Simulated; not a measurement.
Entries from a set of simulations; values are calculated unless marked as measured.

```cif
data_cdcu2gese4
_symmetry_space_group_name_H-M 'I-42m'
_symmetry_Int_Tables_number 121
_cell_length_a 5.7482
_cell_length_b 5.7482
_cell_length_c 11.0533
_cell_angle_alpha 90.000
_cell_angle_beta 90.000
_cell_angle_gamma 90.000
_cell_volume 365.22
loop_
_atom_site_label
_atom_site_type_symbol
_atom_site_symmetry_multiplicity
_atom_site_Wyckoff_symbol
_atom_site_fract_x
_atom_site_fract_y
_atom_site_fract_z
_atom_site_occupancy
Cd1 Cd 2 a 0.00000 0.00000 0.00000 1
Se1 Se 8 i 0.22950 0.77050 0.36630 1
Ge1 Ge 2 b 0.50000 0.50000 0.00000 1
Cu1 Cu 4 d 0.00000 0.50000 0.25000 1
_calc_subject 'CdCu2GeSe4: unfolded bands'
_calc_method 'DFT, r2SCAN, plane-wave PAW, default files, scalar-relativistic'
_calc_program 'unnamed code'
_calc_settings 'cutoff 500 eV, 6×6×6 k-mesh, Fermi-Dirac occupations, smearing width 0.02 eV, photon energies (21.2, 150, 1486.7, 9251.7) eV, gaussian fwhm 0.45 eV, lorentzian fwhm at zero 0.2 eV, sample temperature 300 K, light linear, analyser angle 10 deg from the beam (unpolarised) or the polarisation (linear), emission gaussian fwhm 0.8 eV, DOS k mesh 10×10×10, DOS method tetrahedron, spectral half width 0.1 eV, supercell matrix ([2, 0, -1], [0, 2, -1], [-1, -1, 2]), paw'
_calc_cost '1 run, 76 s in all on 4 threads of Intel Xeon Platinum 8488C (Sapphire Rapids), shared host (the runs of this entry)'
_calc_notes 'Spin–orbit coupling is left out, which matters for the heavy atoms here. Semilocal Kohn–Sham gaps are too small.'
_calc_least_gap_of_the_main_run_on_its_meshes_and_path '0.25 eV'
_calc_valence_top_among_the_solved_points '0.00 eV, weight 0.69 at (0.00, 0.00, 0.00) of the small cell's zone'
_calc_conduction_bottom_among_the_solved_points '0.25 eV, weight 0.68 at (0.00, 0.00, 0.00) of the small cell's zone'
_calc_weight_of_the_stored_levels_near_the_edges_6_ev_each_way_at_most_held_by_levels_of_under_half_a_state '76 %, in 26.7 levels a point'
_calc_strongest_listed_peak_within_13_ev_of_the_zero_at_1486p7_ev '9.0 eV binding, mostly Cd 4d'
_calc_strongest_listed_peak_within_13_ev_of_the_zero_at_21p2_ev '3.6 eV binding, mostly Se 4p'
_calc_cd_4d_centre_of_the_filled_part '-8.93 eV (10.0 states an atom)'
```

[Logs are printed without paths, hosts, clocks, repeated set-up lines and the standing remarks that a program may print on its own settings, such as how far it seeks lower states.]

[Hosts, paths, dates, database ids (printed as entryN), source tags and the programs' standing remarks are cut or masked in the printed files.]

[Maps of the electrostatic potential energy from the program leave out the sawtooth potential of an applied field or a dipole correction, so their vacuum need not be flat; work functions include it.]
